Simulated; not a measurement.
```
The energy per atom of Sc (hcp)
1.0
     3.32066    0.00000    0.00000
    -1.66033    2.87577    0.00000
     0.00000    0.00000    5.16580
Sc
2
Direct
  0.33333 0.66667 0.25000
  0.66667 0.33333 0.75000
# method: plane-wave PAW DFT, PBE; relaxation of a reference phase for chemical potentials; PAW set soft_1
# program: unnamed code
# settings: cutoff 420 eV, 13×13×8 k-mesh, smearing width 0.05 eV, PAW set soft 1
# cost: 1 run, 11 s in all on 2 threads of Arm Neoverse V2, shared host (the runs of this entry)
# volume per atom, start and end: 25.00 and 24.67 Å³
# cell vectors at the end, lengths: 3.321, 3.321, 5.166 Å
```

[Logs are printed without paths, hosts, clocks, repeated set-up lines and the standing remarks that a program may print on its own settings, such as how far it seeks lower states.]

[Hosts, paths, dates, database ids (printed as entryN), source tags and the programs' standing remarks are cut or masked in the printed files.]
